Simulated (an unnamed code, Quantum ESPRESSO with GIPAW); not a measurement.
## Solid-state NMR of ZrO2 (Cubic zirconia) by GIPAW

Wanted: NMR shieldings for each site of ZrO2 (Cubic zirconia).

Calculated with Quantum ESPRESSO with GIPAW 8.0dev (patched build); DFT, PBE, plane-wave PAW (pslibrary 1.0.0 recipes), scalar-relativistic, GIPAW; a patched development version of the program.

The database entry behind the starting cell differs from later determinations by our own check (about 0.5 % short), so it need not match the best structure at ambient conditions.

## (1) The starting structure

The structure is cubic, space group Fm-3m (No. 225). Conventional cell: a = 5.070 Å, b = 5.070 Å, c = 5.070 Å, α = 90.00°, β = 90.00°, γ = 90.00°. Nearest to Zr lie 8 O at 2.20 Å. Nearest to O lie 4 Zr at 2.20 Å. Farther neighbours and most contacts between anions are not listed.

The cell is an entry of the Crystallography Open Database; it need not be the form that is stable at ambient conditions.

## (2) Self-consistent run

GIPAW is a response on top of the ground state, so the wavefunctions come first. Their errors pass straight into the induced current, hence the tight threshold. No empty states are asked for: the response is solved without them. The mesh has a spacing of 0.36 Å⁻¹ at most. The PAW files were made with ld1.x from the pslibrary 1.0.0 recipes, with GIPAW reconstruction switched on.

scf.in reads:

```
&control
  calculation = 'scf'
  prefix = 'x'
  outdir = './tmp/'
  pseudo_dir = './'
/
&system
  ibrav = 0
  nat = 3
  ntyp = 2
  ecutwfc = 55
  ecutrho = 330
  nbnd = 12
/
&electrons
  conv_thr = 1.0d-10
  mixing_beta = 0.7
  electron_maxstep = 100
/
ATOMIC_SPECIES
  Zr 91.224 Zr.pbe-spn-kjpaw_psl.1.0.0-gipaw.UPF
  O 15.999 O.pbe-n-kjpaw_psl.1.0.0-gipaw.UPF
CELL_PARAMETERS angstrom
  0.00000000 2.53500000 2.53500000
  2.53500000 0.00000000 2.53500000
  2.53500000 2.53500000 0.00000000
ATOMIC_POSITIONS crystal
  Zr 0.00000000 0.00000000 0.00000000
  O 0.75000000 0.75000000 0.75000000
  O 0.25000000 0.25000000 0.25000000
K_POINTS automatic
  6 6 6 0 0 0
```

Command:

```bash
mpirun -np 2 pw.x -nk 2 -in scf.in > scf.out
```

The program printed:

```text
using ibrav=0 with symmetry is DISCOURAGED, use correct ibrav instead

     bravais-lattice index     =            0
     lattice parameter (alat)  =       6.7747  a.u.
     unit-cell volume          =     219.8672 (a.u.)^3
     number of atoms/cell      =            3
     number of atomic types    =            2
     number of electrons       =        24.00
     number of Kohn-Sham states=           12
     kinetic-energy cutoff     =      55.0000  Ry
     charge density cutoff     =     330.0000  Ry
     scf convergence threshold =      1.0E-10
     mixing beta               =       0.7000
     number of iterations used =            8  plain     mixing
     Exchange-correlation= SLA-PW-PBX-PBC
                           (   1   4   3   4   0   0   0)
[...]
Zr               12.00    91.22400     Zr( 1.00)
     O                 6.00    15.99900     O ( 1.00)

     48 Sym. Ops., with inversion, found
[...]
number of k points=    16
[...]
Dense  grid:    22219 G-vectors     FFT dimensions: (  40,  40,  40)

     Smooth grid:    12039 G-vectors     FFT dimensions: (  32,  32,  32)

     Check: negative core charge=   -0.000005

     Initial potential from superposition of free atoms

     starting charge      23.9978, renormalised to      24.0000
     Starting wfcs are   21 randomized atomic wfcs

     Self-consistent Calculation

     iteration #  1     ecut=    55.00 Ry     beta= 0.70
     Davidson diagonalization with overlap
     ethr =  1.00E-02,  avg # of iterations =  1.0

     total energy              =    -390.32439052 Ry
     estimated scf accuracy    <       1.19542701 Ry

     iteration #  2     ecut=    55.00 Ry     beta= 0.70
     Davidson diagonalization with overlap
     ethr =  4.98E-03,  avg # of iterations =  6.6

     total energy              =    -390.81518284 Ry
     estimated scf accuracy    <       1.22689848 Ry

     iteration #  3     ecut=    55.00 Ry     beta= 0.70
     Davidson diagonalization with overlap
     ethr =  4.98E-03,  avg # of iterations =  2.0

     total energy              =    -390.72047739 Ry
     estimated scf accuracy    <       0.27289030 Ry

[...]
total energy              =    -390.98776671 Ry
[...]
iteration # 59     ecut=    55.00 Ry     beta= 0.70
     Davidson diagonalization with overlap
     ethr =  5.89E-13,  avg # of iterations =  3.8

     total energy              =    -390.98776671 Ry
     estimated scf accuracy    <          2.4E-10 Ry

     iteration # 60     ecut=    55.00 Ry     beta= 0.70
     Davidson diagonalization with overlap
     ethr =  5.89E-13,  avg # of iterations =  6.4

     End of self-consistent calculation
     [one-electron energies left out]

!    total energy              =    -390.98776671 Ry
     total all-electron energy =     -7499.070503 Ry
     estimated scf accuracy    <          9.6E-11 Ry

     The total energy is the sum of the following terms:
     one-electron contribution =     -20.02873532 Ry
     hartree contribution      =      27.02203232 Ry
     xc contribution           =     -33.14449687 Ry
     ewald contribution        =    -135.66021788 Ry
     one-center paw contrib.   =    -229.17634895 Ry

     convergence has been achieved in  60 iterations
[...]
JOB DONE.
```

It took 25 s on 2 MPI ranks of Arm Neoverse V2, shared host; peak memory 0.28 GiB; 50 s of CPU time.

It converged in 60 cycles to an estimated accuracy of 1e-10 Ry, on 16 irreducible k-points.

## (3) GIPAW: job nmr

A uniform field breaks periodicity, so gipaw.x applies it as a wave of small q and takes the limit. It solves for the first-order states, builds the induced current and gets the field at each nucleus by Biot–Savart; the PAW spheres add what the smooth waves miss near the nuclei. pawproj makes the reconstruction use the PAW data sets' own projectors.

nmr.in reads:

```
&inputgipaw
  job = 'nmr'
  prefix = 'x'
  tmp_dir = './tmp/'
  restart_mode = 'from_scratch'
  verbosity = 'low'
  q_gipaw = 0.01
  spline_ps = .true.
  conv_threshold = 1.0d-14
  use_nmr_macroscopic_shape = .true.
  pawproj(1) = .true.
  pawproj(2) = .true.
/
```

Command:

```bash
mpirun -np 2 gipaw.x -nk 2 -in nmr.in > nmr.out
```

The program printed:

```text
[banner, memory and clock lines left out]
[a note of our patched build left out]

     Parallelizing q-star over 1 images

     IMPORTANT: XC functional enforced from input :
     Exchange-correlation= PBE
                           (   1   4   3   4   0   0   0)
     Any further DFT definition will be discarded
     Please, verify this is what you really want

     Check: negative core charge=   -0.000005
[...]
projs nearly linearly dependent: l=0  n1,n2= 1, 2  s=  0.99376264
[...]
alpha_pv=     96.1134 eV

     spline_ps is .false., expect some extrapolation errors

     q-space interpolation up to    66.00 Rydberg

     GIPAW job: nmr
     NMR macroscopic correction: yes
             0.6667          0.0000          0.0000
             0.0000          0.6667          0.0000
             0.0000          0.0000          0.6667
[...]
Computing the magnetic susceptibility     isolve=0    ethr=  0.1000E-13
     Starting from scratch
     k-point #    1 of     8      pool #  1    cpu time:       1.2
[...]
End of magnetic susceptibility calculation

     f-sum rule (1st term):
           -24.8302          0.0000         -0.0000
             0.0000        -24.8302         -0.0000
            -0.0000         -0.0000        -24.8302

     f-sum rule (2nd term):
            -0.3351         -0.0000         -0.0000
            -0.0000         -0.3351         -0.0000
            -0.0000         -0.0000         -0.3351

     f-sum rule (should be   -25.1630):
           -25.1653          0.0000         -0.0000
             0.0000        -25.1653         -0.0000
            -0.0000         -0.0000        -25.1653

[... susceptibilities left out ...]
     Contributions to the NMR chemical shifts: -------------------------------

     Macroscopic shape contribution in ppm:                    3.86
             3.8584          0.0000          0.0000
             0.0000          3.8584          0.0000
            -0.0000          0.0000          3.8584

     Core contribution in ppm:

     Atom  1  Zr  pos: (  0.000000  0.000000  0.000000)  core sigma:        3668.09
     Atom  2  O   pos: (  1.060660  1.060660  1.060660)  core sigma:         271.07
     Atom  3  O   pos: (  0.353553  0.353553  0.353553)  core sigma:         271.07

     Bare contribution in ppm:

     Atom  1  Zr  pos: (  0.000000  0.000000  0.000000)  bare sigma:         -23.91
[...]
Atom  2  O   pos: (  1.060660  1.060660  1.060660)  bare sigma:         -62.49
[...]
Atom  3  O   pos: (  0.353553  0.353553  0.353553)  bare sigma:         -62.49
[...]
Diamagnetic contribution in ppm:

     Atom  1  Zr  pos: (  0.000000  0.000000  0.000000)  dia sigma:         -27.74
[...]
Atom  2  O   pos: (  1.060660  1.060660  1.060660)  dia sigma:          17.57
[...]
Atom  3  O   pos: (  0.353553  0.353553  0.353553)  dia sigma:          17.57
[...]
Paramagnetic contribution in ppm:

     Atom  1  Zr  pos: (  0.000000  0.000000  0.000000)  para sigma:       -2811.67
[...]
Atom  2  O   pos: (  1.060660  1.060660  1.060660)  para sigma:        -207.89
[...]
Atom  3  O   pos: (  0.353553  0.353553  0.353553)  para sigma:        -207.89
[...]
Paramagnetic US occ-occ contribution in ppm:

     Atom  1  Zr  pos: (  0.000000  0.000000  0.000000)  para_oo sigma:          -7.56
[...]
Atom  2  O   pos: (  1.060660  1.060660  1.060660)  para_oo sigma:           0.35
[...]
Atom  3  O   pos: (  0.353553  0.353553  0.353553)  para_oo sigma:           0.35
[...]
Paramagnetic US L_R Q_R contribution in ppm:

     Atom  1  Zr  pos: (  0.000000  0.000000  0.000000)  para_lq sigma:        1024.42
[...]
Atom  2  O   pos: (  1.060660  1.060660  1.060660)  para_lq sigma:        -214.64
[...]
Atom  3  O   pos: (  0.353553  0.353553  0.353553)  para_lq sigma:        -214.64
[...]
Total NMR chemical shifts in ppm: ---------------------------------------
     (adopting the Simpson convention for anisotropy and asymmetry)-----------

     Atom  1  Zr  pos: (  0.000000  0.000000  0.000000)  Total sigma:        1825.49
          1825.4940         -0.0000          0.0000
            -0.0000       1825.4940         -0.0000
             0.0000         -0.0000       1825.4940

     Zr      1    anisotropy:      0.00    eta:    0.0000
[...]
Atom  2  O   pos: (  1.060660  1.060660  1.060660)  Total sigma:        -192.16
          -192.1599          0.0000          0.0000
             0.0000       -192.1599         -0.0000
             0.0000          0.0000       -192.1599

     O       2    anisotropy:      0.00    eta:    0.0000
[...]
Atom  3  O   pos: (  0.353553  0.353553  0.353553)  Total sigma:        -192.16
[... its tensor is left out ...]
```

The job ended after 51 s (2 MPI ranks; peak memory 0.16 GiB; 1.7 min of CPU time).

The f-sum rule is met to 0.0023 of 25.2 (0.009 %). Converged shieldings require that this miss be small, but a small miss does not prove them.

From the symmetric part of each tensor, with principal values σ11 ≤ σ22 ≤ σ33: σ_iso is their mean, the span is σ33 − σ11 and the skew 3(σ_iso − σ22)/span. (gipaw.x prints an anisotropy in another convention.)

```csv
site,atom no.,atoms in cell,σ_iso (ppm),span (ppm),skew
Zr,1,1,1822,0,-
O,2,2,-196.0,0.0,-
```

The printed totals hold a macroscopic shape term of 3.9 ppm, which is taken off the shieldings here and below (some reference lines add a sphere's term back, as they say). It is the term of a spherical sample, from the valence susceptibility, a rough estimate, since the susceptibility converges slowly and lacks part of the PAW terms. Differences within the crystal don't depend on it, but shieldings of different compounds can't be compared to better than a few ppm without it.

Zr and O sit on cubic site symmetry, where the tensor must be isotropic.

How the isotropic values are made up (ppm). The core part is that of the free atom's core; bare is the current of the smooth valence states; the last two are what the PAW spheres add to the diamagnetic and the paramagnetic current:

```csv
site,core,bare,"reconstruction, dia","reconstruction, para"
Zr,3668.1,-23.9,-27.7,-1794.8
O,271.1,-62.5,17.6,-422.2
```

The quadrupolar nuclei (17O and 91Zr) sit on sites where the field gradient vanishes by symmetry, so they have no quadrupolar coupling.

## (4) Sites, surroundings and shifts

Covalently bonded atoms count as neighbours within 1.18 times the sum of their radii. Otherwise a cation's neighbours lie within 1.2 times its shortest bond (1.3 for large cations, each anion's radius taken off where they differ), and an anion's are the cations that count it.

```csv
site,atom no.,atoms in cell,surroundings,bonds (Å),σ_iso (ppm)
Zr,1,1,ZrO8,2.195,1822
O,2,2,bound to Zr4,2.195,-196.0
```

## (5) Cost against result

Each row names what was changed: GIPAW's default projectors test the reconstruction; another cutoff tests the basis; another mesh tests the sampling of the zone.

Changes of σ_iso (ppm) against the run above (PBE, cutoffs 55 and 330 Ry, mesh 6×6×6, 2.5 min). Times are CPU times of pw.x and gipaw.x together, on 2 MPI ranks of Arm Neoverse V2, shared host; on a shared host they are rough. A run is marked as doubtful where the f-sum miss passes 0.015 electrons, or that much for each three atoms in larger cells (with Tl, Pb, Hg, Bi or Sn a third of that, or a mesh spacing over 0.26 Å⁻¹), or where the susceptibility is unphysically large.

```csv
run,CPU time,f-sum miss,Zr,O
GIPAW's own projectors,2.5 min,0.0023,+6.1,-3.2
cutoffs 35 and 330 Ry (marked),89 s,0.068,+33.8,+10.9
mesh 4×4×4 (coarse on purpose),83 s,0.012,-4.0,+9.9
```

The largest move is +33.8 ppm, on Zr, from cutoffs 35 and 330 Ry.

## (6) What goes wrong with a poor setting

One more run, with a slip of the kind that is easily made.

nmr.in: that of step 3 with these lines changed.

```diff
@@ -8,3 +8,3 @@
   spline_ps = .true.
-  conv_threshold = 1.0d-14
+  conv_threshold = 0.01
   use_nmr_macroscopic_shape = .true.
```

The program printed:

```text
[banner, memory and clock lines left out]
[a note of our patched build left out]

     Parallelizing q-star over 1 images

     IMPORTANT: XC functional enforced from input :
     Exchange-correlation= PBE
                           (   1   4   3   4   0   0   0)
     Any further DFT definition will be discarded
     Please, verify this is what you really want

     Check: negative core charge=   -0.000005
[...]
projs nearly linearly dependent: l=0  n1,n2= 1, 2  s=  0.99376264
[...]
alpha_pv=     96.1134 eV

     spline_ps is .false., expect some extrapolation errors

     q-space interpolation up to    66.00 Rydberg

     GIPAW job: nmr
     NMR macroscopic correction: yes
             0.6667          0.0000          0.0000
             0.0000          0.6667          0.0000
             0.0000          0.0000          0.6667
[...]
Computing the magnetic susceptibility     isolve=0    ethr=  0.1000E-01
     Starting from scratch
     k-point #    1 of     8      pool #  1    cpu time:       1.2
[...]
Atom  2  O   pos: (  1.060660  1.060660  1.060660)  para_oo sigma:          -1.81
[...]
Atom  3  O   pos: (  0.353553  0.353553  0.353553)  para_oo sigma:          -1.81
[...]
Paramagnetic US L_R Q_R contribution in ppm:

     Atom  1  Zr  pos: (  0.000000  0.000000  0.000000)  para_lq sigma:         541.85
[...]
Atom  2  O   pos: (  1.060660  1.060660  1.060660)  para_lq sigma:        -166.31
[...]
Atom  3  O   pos: (  0.353553  0.353553  0.353553)  para_lq sigma:        -166.31
[...]
Total NMR chemical shifts in ppm: ---------------------------------------
     (adopting the Simpson convention for anisotropy and asymmetry)-----------

     Atom  1  Zr  pos: (  0.000000  0.000000  0.000000)  Total sigma:       -2652.73
[...]
Zr      1    anisotropy:      0.00    eta:    0.0000
[...]
Atom  2  O   pos: (  1.060660  1.060660  1.060660)  Total sigma:        -113.21
[...]
O       2    anisotropy:      0.00    eta:    0.0000
[...]
Atom  3  O   pos: (  0.353553  0.353553  0.353553)  Total sigma:        -113.21
[...]
```

It took 17 s on 2 MPI ranks; peak memory 0.16 GiB.

The run ends without an error, but the fault (a loose response threshold) moves σ_iso of Zr by -4365.3 ppm (both without the shape term); the f-sum rule is missed by 0.20 electrons. Its numbers are not to be used. The first-order states are not solved.

## (7) Outcome

```
17O shielding without shape term  : -196.0 ppm
91Zr shielding without shape term : 1822 ppm
```

In words: 17O has one site (bound to Zr4), with isotropic shielding -196.0 ppm (shape term left out). A shift needs a reference, δ = σ_ref − σ, fixed on measured compounds; for 17O of this kind at this level too few were at hand, or they scattered too widely about a line, so none is given. A finer mesh and a higher cutoff were not carried through on these files. The cheaper run with mesh 4×4×4 takes about 55 % of the time and is off by 9.9 ppm on O. The scalar-relativistic files are used with non-relativistic response operators, which weighs most on the heavy atoms' own shieldings. This build of gipaw.x prints that it is not audited and that its numbers are no references by themselves. It also reports spline_ps as false although the input sets it; why was not traced. 1 further run of this session failed or came with warnings and is not shown (1 ended with a warning from the program).

[Banner, clock, file and message-heading lines were taken out of the pw.x and gipaw.x logs.]

[Logs are printed without paths, hosts, clocks, repeated set-up lines and the standing remarks that a program may print on its own settings, such as how far it seeks lower states.]

[Hosts, paths, dates, database ids (printed as entryN), source tags and the programs' standing remarks are cut or masked in the printed files.]

[Where no reference line passes its bar on scatter, no shift is given, so a measured shift of this compound may stand uncompared.]
